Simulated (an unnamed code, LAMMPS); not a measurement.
# A vacancy of Ge at several sites of amorphous 67HfO2-33GeO2 (mol %) (72 atoms)

Aim: make a vacancy of Ge at several sites of amorphous 67HfO2-33GeO2 (mol %) (72 atoms), relax each, and compare their energies.

Main program and level: unnamed code; Kohn-Sham DFT, PBE, PAW (set soft_2), plane waves.

### Step 1. Set-up

The cell holds 72 atoms: 16 Hf, 8 Ge and 48 O. Its edges and angles: a = 10.070 Å, b = 10.070 Å, c = 10.070 Å, α = 90.0°, β = 90.0°, γ = 90.0°. 72 atoms (16 Zr, 8 Ge, 48 O) placed at random at 4.59 g/cm³, melted at 5000 K for 10 ps at fixed volume with the Morse and Coulomb pair potential with partial charges (Pedone, Malavasi, Menziani, Cormack and Segre, J. Phys. Chem. B 110, 11780 (2006)). Quenched from 5000 K to 300 K at 20 K/ps and fixed volume, held 10 ps at zero pressure, then minimised at fixed cell. Then Zr was replaced by Hf and the cell scaled by 1.008 (the potential has no terms for the new elements, so the cell is a start for a DFT relaxation).

What the set-up can't give: The quench rate of 20 K/ps far exceeds what a furnace or splat quench reaches, so expect more defects and frozen-in strain than in a real sample. The network of bonds at the start is that of the classical potential that made the cell, and needn't be the one that DFT or experiment would give. Sampling is at Γ alone, for a cell whose shortest periodic width is 10 Å. The levels lack spin–orbit coupling, which is large for the heavy elements here.

### Step 2. Single point at the start

A single point comes first, to see the forces before anything moves.

input.yaml

```yaml
crystal:
  lattice:
    - [10.06961, 0.0, 0.0]
    - [0.0, 10.06961, 0.0]
    - [0.0, 0.0, 10.06961]
  atoms:
    - { symbol: Hf, position: [0.8167, 0.84336, 0.28076] }
    - { symbol: Hf, position: [0.52174, 0.6252, 0.70535] }
    - { symbol: Hf, position: [0.7654, 0.3747, 0.72522] }
    - { symbol: Hf, position: [0.31459, 0.93533, 0.86467] }
    - { symbol: Hf, position: [0.48196, 0.336, 0.8941] }
    - { symbol: Hf, position: [0.84666, 0.22849, 0.38225] }
    - { symbol: Hf, position: [0.51917, 0.68171, 0.30542] }
    - { symbol: Hf, position: [0.46761, 0.12654, 0.63791] }
    - { symbol: Hf, position: [0.7671, 0.65247, 0.94311] }
    - { symbol: Hf, position: [0.1706, 0.78367, 0.21699] }
    - { symbol: Hf, position: [0.00905, 0.1446, 0.70285] }
    - { symbol: Hf, position: [0.46854, 0.27316, 0.29206] }
    - { symbol: Hf, position: [0.05428, 0.5097, 0.37255] }
    - { symbol: Hf, position: [0.19824, 0.14713, 0.3543] }
    - { symbol: Hf, position: [0.98457, 0.91934, 0.94626] }
    - { symbol: Hf, position: [0.70146, 0.45446, 0.19685] }
    - { symbol: Ge, position: [0.74396, 0.88835, 0.67373] }
    - { symbol: Ge, position: [0.01346, 0.64568, 0.72432] }
    - { symbol: Ge, position: [0.20994, 0.41783, 0.10529] }
    - { symbol: Ge, position: [0.23768, 0.43564, 0.66003] }
    - { symbol: Ge, position: [0.79539, 0.60756, 0.48926] }
    - { symbol: Ge, position: [0.19538, 0.89204, 0.56281] }
    - { symbol: Ge, position: [0.47046, 0.93978, 0.17182] }
    - { symbol: Ge, position: [0.91848, 0.26071, 0.03148] }
    - { symbol: O, position: [0.07141, 0.33292, 0.05701] }
    - { symbol: O, position: [0.15465, 0.28843, 0.67945] }
    - { symbol: O, position: [0.4028, 0.4457, 0.71169] }
    - { symbol: O, position: [0.84315, 0.4532, 0.36896] }
    - { symbol: O, position: [0.32762, 0.42747, 0.98886] }
    - { symbol: O, position: [0.13536, 0.98943, 0.2401] }
    - { symbol: O, position: [0.62002, 0.63016, 0.10564] }
    - { symbol: O, position: [0.12406, 0.0248, 0.83009] }
    - { symbol: O, position: [0.96106, 0.58349, 0.54854] }
    - { symbol: O, position: [0.40599, 0.07603, 0.25219] }
    - { symbol: O, position: [0.04744, 0.29138, 0.36521] }
    - { symbol: O, position: [0.27459, 0.30761, 0.22773] }
    - { symbol: O, position: [0.49834, 0.69459, 0.51051] }
    - { symbol: O, position: [0.81981, 0.27764, 0.17679] }
    - { symbol: O, position: [0.87703, 0.53547, 0.77972] }
    - { symbol: O, position: [0.88673, 0.26444, 0.85647] }
    - { symbol: O, position: [0.14763, 0.54518, 0.75442] }
    - { symbol: O, position: [0.8529, 0.02487, 0.36328] }
    - { symbol: O, position: [0.09913, 0.78956, 0.65628] }
    - { symbol: O, position: [0.72438, 0.65938, 0.33836] }
    - { symbol: O, position: [0.84426, 0.81764, 0.07482] }
    - { symbol: O, position: [0.87012, 0.98492, 0.74756] }
    - { symbol: O, position: [0.68772, 0.52219, 0.59464] }
    - { symbol: O, position: [0.98723, 0.7158, 0.30337] }
    - { symbol: O, position: [0.22709, 0.81142, 0.41859] }
    - { symbol: O, position: [0.32911, 0.96597, 0.64703] }
    - { symbol: O, position: [0.6008, 0.25511, 0.73705] }
    - { symbol: O, position: [0.79651, 0.78221, 0.54523] }
    - { symbol: O, position: [0.21703, 0.4859, 0.49667] }
    - { symbol: O, position: [0.36751, 0.20628, 0.4731] }
    - { symbol: O, position: [0.17008, 0.55988, 0.20146] }
    - { symbol: O, position: [0.11224, 0.04746, 0.52925] }
    - { symbol: O, position: [0.56006, 0.31456, 0.09576] }
    - { symbol: O, position: [0.6255, 0.49459, 0.85564] }
    - { symbol: O, position: [0.16913, 0.841, 0.01201] }
    - { symbol: O, position: [0.46346, 0.95846, 0.00674] }
    - { symbol: O, position: [0.94301, 0.74525, 0.85235] }
    - { symbol: O, position: [0.60865, 0.88074, 0.25707] }
    - { symbol: O, position: [0.39216, 0.75158, 0.80282] }
    - { symbol: O, position: [0.51903, 0.47498, 0.30266] }
    - { symbol: O, position: [0.3791, 0.79181, 0.20266] }
    - { symbol: O, position: [0.9319, 0.08985, 0.03763] }
    - { symbol: O, position: [0.84568, 0.50135, 0.05865] }
    - { symbol: O, position: [0.64226, 0.24362, 0.39134] }
    - { symbol: O, position: [0.61856, 0.9898, 0.62636] }
    - { symbol: O, position: [0.87003, 0.25342, 0.589] }
    - { symbol: O, position: [0.38821, 0.15349, 0.8323] }
    - { symbol: O, position: [0.67885, 0.76018, 0.78006] }
kpoints:
  mp_grid: { grid: [1, 1, 1] }
hamiltonian:
  xc: pbe
scf:
  occupations: { method: fermi_dirac, width: 0.025 }
output:
  forces: true
```

The run is started by

```sh
> dft run input.yaml --threads 4 --pin off --max-ram 8192MiB --backend cpu --events-out ev --progress --plain --runs-dir out
```

Numbers of over 12 decimals in the logs are rounded to 6 here.

The program printed:

```text
[...]
Pseudopotentials: kind: paw
Pseudopotential: Hf, paw, valence charge 26, recommended cutoff 420 eV (normal), Hf.paw
Pseudopotential: Ge, paw, valence charge 14, recommended cutoff 420 eV (normal), Ge.paw
Pseudopotential: O, paw, valence charge 6, recommended cutoff 420 eV (normal), O.paw
[... 5 lines on functional and potentials left out ...]
Crystal: 72 atoms, lattice volume = 1021.029 Å³
Basis set: ecut = 420 eV, 20005 PW (Γ), exchange–correlation on 144×144×144 points (8 copies of the dense FFT grid, shifted against one another)
Bands: 480, of which v1, the nominal top of the filled ones, is band 408 counted from 1 (407 counted from 0)
Symmetry: 1 space group operations
Space group: P1 (ITA 1), of the structure as read, at distance tolerance 1.0e-4 Å
k-points: 1
[... 7 lines on functional and potentials left out ...]
Initial density: superposition of atomic densities (neutral atoms: chi_scale 0, normalization atom), corrected by the library's trained network
Initial wavefunctions: pseudopotential atomic-orbital guess
[...]
SCF iter   1: F=—  HF=-313208.762513 eV  |F-HF|=—  |Δ(HF+E_count)|=         —  Δρ=3.71e-3  dr2=1.39e-1  ethr=1.77e-3  ⟨swp⟩=6.0  Hψ=1630  notcnv=0  defer=51
preconditioner: auto → Resta (q_TF=auto, 2.628 Å⁻¹)  ε∞=4.3  [insulator: Δε(μ)=3.090 eV  Ē_g=17.850 eV  σ=0.025 eV  W_gap=1.00  n_scr=304 (ndim 8)  ℏωp=32.5 eV  f_vac=0.183  D(μ)=0.00/eV (n_scr^D=0)  ε∞_Penn≈4.3]
SCF iter   2: F=—  HF=-313208.762400 eV  |F-HF|=—  |Δ(HF+E_count)|=   1.13e-4  Δρ=1.91e-3  dr2=2.62e-2  ethr=1.70e-5  ⟨swp⟩=2.0  Hψ=860  notcnv=0  defer=68
SCF iter   3: F=—  HF=-313208.763575 eV  |F-HF|=—  |Δ(HF+E_count)|=   1.17e-3  Δρ=8.26e-4  dr2=8.14e-3  ethr=3.21e-6  ⟨swp⟩=2.0  Hψ=695  notcnv=0  defer=61
automatic band count: iteration 3 solves 473 bands in place of 480: the levels show a gap, and the empty bands left out lie too high to hold charge; the band table lists the bands solved (type scf.n_extra_bands for more)
SCF iter   4: F=—  HF=-313208.764345 eV  |F-HF|=—  |Δ(HF+E_count)|=   7.70e-4  Δρ=2.37e-4  dr2=6.83e-4  ethr=9.98e-7  ⟨swp⟩=2.0  Hψ=818  notcnv=0  defer=61
SCF iter   5: F=—  HF=-313208.764551 eV  |F-HF|=—  |Δ(HF+E_count)|=   2.07e-4  Δρ=1.66e-4  dr2=2.79e-4  ethr=8.36e-8  ⟨swp⟩=2.0  Hψ=820  notcnv=0  defer=61
[...]
SCF iter  10: F=—  HF=-313208.766277 eV  |F-HF|=—  |Δ(HF+E_count)|=   9.64e-8  Δρ=2.90e-6  dr2=1.01e-7  ethr=1.23e-11  ⟨swp⟩=4.0  Hψ=1557  notcnv=0
SCF iter  11: F=-313208.766277 eV  HF=-313208.766277 eV  |F-HF|=7.33e-9  |Δ(HF+E_count)|=   4.85e-8  Δρ=1.31e-6  dr2=2.39e-8  ethr=1.23e-11  ⟨swp⟩=4.0  Hψ=1403  notcnv=0
SCF 1 converged in 11 iterations: F = -313208.766277 eV  dr2 = 2.39e-8
[...]
SCF converged after 11 iterations
Free energy (F): -313208.766277 eV
Harris-Foulkes:  -313208.766277 eV  (|F-HF|=7.33e-9)
Internal energy: -313208.766277 eV  (E = F + TS)
E sigma→0 (E₀):  -313208.766277 eV
Fermi energy:    10.221602 eV
--- Per-component energies (eV) ---
[...]
Σ components = -313208.766277   (vs F -313208.766277, Δ=0.00e0)
--- Forces (eV/Å), atoms counted from 1 ---
  atom   1  Hf     1.01920813     1.16896160    -0.42951076
  atom   2  Hf    -1.42229741     2.30994047    -1.00051008
  atom   3  Hf     0.71087777     0.45372737    -0.13979715
  atom   4  Hf     0.70968958    -1.45733393     0.60233618
[...]
atom  72  O     -0.66040628    -0.62612359     0.58741888
  max |Σ_I F_I| component: 7.86e-5 eV/Å
```

Run time: 19 s. Hardware: 4 threads of Arm Neoverse V1, shared host; peak memory 1.6 GiB.

Reading the cycles: dr2 is the Hartree energy of the density residual (eV), the measure of convergence; HF is the Harris–Foulkes estimate of the energy, which meets the free energy F at convergence.

The r.m.s. force at the start is 0.86 eV/Å.

### Step 3. Relaxation

With the cell held, the atoms are moved downhill towards a nearby minimum.

input.yaml

```yaml
crystal:
  lattice:
    - [10.06961, 0.0, 0.0]
    - [0.0, 10.06961, 0.0]
    - [0.0, 0.0, 10.06961]
  atoms:
    [... the 72 atom lines of step 2 ...]
kpoints:
  mp_grid: { grid: [1, 1, 1] }
hamiltonian:
  xc: pbe
scf:
  occupations: { method: fermi_dirac, width: 0.025 }
output:
  forces: true
relax:
  f_tol: 0.05
  max_steps: 120
```

The program printed:

```text
[...]
Crystal: 72 atoms, lattice volume = 1021.029 Å³
Basis set: ecut = 420 eV, 20005 PW (Γ), exchange–correlation on 144×144×144 points (8 copies of the dense FFT grid, shifted against one another)
Bands: 490, of which v1, the nominal top of the filled ones, is band 408 counted from 1 (407 counted from 0)
Symmetry: 1 space group operations
[...]
k-points: 1
[...]
SCF iter   1: F=—  HF=-313208.759700 eV  |F-HF|=—  |Δ(HF+E_count)|=         —  Δρ=3.72e-3  dr2=1.39e-1  ethr=1.77e-3  ⟨swp⟩=6.0  Hψ=1654  notcnv=0  defer=61
[...]
SCF iter   6: F=-313208.766267 eV  HF=-313208.766255 eV  |F-HF|=1.25e-5  |Δ(HF+E_count)|=   1.70e-5  Δρ=4.66e-5  dr2=2.62e-5  ethr=7.66e-9  ⟨swp⟩=2.0  Hψ=1720  notcnv=0
SCF 1 converged in 6 iterations: F = -313208.766267 eV  dr2 = 2.62e-5
[...]
relax step   1: F+E_penalty+E_count = -313208.76626711 eV  Δ(F+E_penalty+E_count) = +0.000e0 eV  max|allowed force component| = 2.756e0 eV/Å  Δτ_max = 0.0000 Å  (6 SCF iters, dr2 threshold 6.25e-5 eV, accepted)
[...]
relax step   2: F+E_penalty+E_count = -313211.39048014 eV  Δ(F+E_penalty+E_count) = -2.624e0 eV  max|allowed force component| = 1.011e0 eV/Å  Δτ_max = 0.1926 Å  (8 SCF iters, dr2 threshold 1.00e-4 eV, accepted)
[...]
relax step   3: F+E_penalty+E_count = -313212.09318334 eV  Δ(F+E_penalty+E_count) = -7.027e-1 eV  max|allowed force component| = 5.962e-1 eV/Å  Δτ_max = 0.0907 Å  (7 SCF iters, dr2 threshold 6.39e-5 eV, accepted)
relax step   4: F+E_penalty+E_count = -313212.63308071 eV  Δ(F+E_penalty+E_count) = -5.399e-1 eV  max|allowed force component| = 3.576e-1 eV/Å  Δτ_max = 0.2000 Å  (8 SCF iters, dr2 threshold 4.78e-5 eV, accepted)
relax step   5: F+E_penalty+E_count = -313212.83582728 eV  Δ(F+E_penalty+E_count) = -2.027e-1 eV  max|allowed force component| = 4.875e-1 eV/Å  Δτ_max = 0.2000 Å  (8 SCF iters, dr2 threshold 4.45e-5 eV, accepted)
relax step   6: F+E_penalty+E_count = -313212.90887545 eV  Δ(F+E_penalty+E_count) = -7.305e-2 eV  max|allowed force component| = 3.225e-1 eV/Å  Δτ_max = 0.0550 Å  (6 SCF iters, dr2 threshold 8.55e-5 eV, accepted)
relax step   7: F+E_penalty+E_count = -313213.03681230 eV  Δ(F+E_penalty+E_count) = -1.279e-1 eV  max|allowed force component| = 4.301e-1 eV/Å  Δτ_max = 0.2000 Å  (7 SCF iters, dr2 threshold 4.55e-5 eV, accepted)
relax step   8: F+E_penalty+E_count = -313213.06953786 eV  Δ(F+E_penalty+E_count) = -3.273e-2 eV  max|allowed force component| = 2.495e-1 eV/Å  Δτ_max = 0.0415 Å  (5 SCF iters, dr2 threshold 8.10e-5 eV, accepted)
relax step   9: F+E_penalty+E_count = -313213.12295467 eV  Δ(F+E_penalty+E_count) = -5.342e-2 eV  max|allowed force component| = 2.209e-1 eV/Å  Δτ_max = 0.2000 Å  (7 SCF iters, dr2 threshold 2.09e-5 eV, accepted)
relax step  10: F+E_penalty+E_count = -313213.17843273 eV  Δ(F+E_penalty+E_count) = -5.548e-2 eV  max|allowed force component| = 1.897e-1 eV/Å  Δτ_max = 0.2000 Å  (7 SCF iters, dr2 threshold 1.64e-5 eV, accepted)
relax step  11: F+E_penalty+E_count = -313213.19768811 eV  Δ(F+E_penalty+E_count) = -1.926e-2 eV  max|allowed force component| = 1.399e-1 eV/Å  Δτ_max = 0.0889 Å  (6 SCF iters, dr2 threshold 2.66e-5 eV, accepted)
relax step  12: F+E_penalty+E_count = -313213.21759232 eV  Δ(F+E_penalty+E_count) = -1.990e-2 eV  max|allowed force component| = 1.024e-1 eV/Å  Δτ_max = 0.0858 Å  (7 SCF iters, dr2 threshold 1.07e-5 eV, accepted)
relax step  13: F+E_penalty+E_count = -313213.22824097 eV  Δ(F+E_penalty+E_count) = -1.065e-2 eV  max|allowed force component| = 6.203e-2 eV/Å  Δτ_max = 0.0566 Å  (7 SCF iters, dr2 threshold 5.61e-6 eV, accepted)
[...]
relax step  14: F+E_penalty+E_count = -313213.22995756 eV  Δ(F+E_penalty+E_count) = -1.717e-3 eV  max|allowed force component| = 2.322e-2 eV/Å  Δτ_max = 0.0136 Å  (7 SCF iters, accepted)
SCF converged after 7 iterations
Free energy (F): -313213.229958 eV
[...]
Internal energy: -313213.229958 eV  (E = F + TS)
E sigma→0 (E₀):  -313213.229958 eV
Fermi energy:    10.004694 eV
[...]
--- Forces (eV/Å), atoms counted from 1 ---
  atom   1  Hf    -0.01023289     0.00139597     0.00157466
  atom   2  Hf    -0.00430662     0.00581753    -0.00766720
  atom   3  Hf    -0.00842825     0.00288605     0.00823571
  atom   4  Hf     0.01225217    -0.00845116     0.01748510
  atom   5  Hf     0.00430871     0.00395058     0.01121806
  atom   6  Hf    -0.00753354    -0.00014354    -0.01010791
  atom   7  Hf    -0.00776122     0.00740828    -0.01365305
  atom   8  Hf    -0.00893004     0.00415215    -0.00718921
  atom   9  Hf    -0.01420206     0.00906151     0.01105691
  atom  10  Hf     0.00979404    -0.00405800    -0.00255992
  atom  11  Hf    -0.00282310    -0.00536590     0.00017304
  atom  12  Hf    -0.00110145    -0.01068660    -0.01432185
  atom  13  Hf    -0.00550382     0.00586908     0.00168185
  atom  14  Hf     0.01178852     0.00234695    -0.01802128
[...]
atom  71  O      0.00178373    -0.00798848     0.00060481
  atom  72  O      0.00047887     0.00752438    -0.00246576
  max |Σ_I F_I| component: 1.53e-4 eV/Å
--- Relaxed structure (14 steps of the walk, 14 accepted, 0 SCFs on fresh bases) ---
  F+E_penalty+E_count = -313213.22995756 eV   max|allowed force component| = 2.322e-2 eV/Å
  atoms:
    - { symbol: Hf, position: [0.791720, 0.834088, 0.231963] }
    - { symbol: Hf, position: [0.506933, 0.629726, 0.714217] }
    - { symbol: Hf, position: [0.771599, 0.367599, 0.699562] }
    - { symbol: Hf, position: [0.281459, 0.893318, 0.867525] }
[...]
- { symbol: O, position: [0.662416, 0.757715, 0.792691] }
```

It took 3 min on 4 threads; peak memory 1.6 GiB; 12 min of CPU time.

The relaxation converged after 14 steps, 4.46 eV below its start, with a largest force component of 0.023 eV/Å.

(Part 1 of 2 ends here.)

[Logs are printed without paths, hosts, clocks, repeated set-up lines and the standing remarks that a program may print on its own settings, such as how far it seeks lower states.]

[Hosts, paths, dates, database ids (printed as entryN), source tags and the programs' standing remarks are cut or masked in the printed files.]
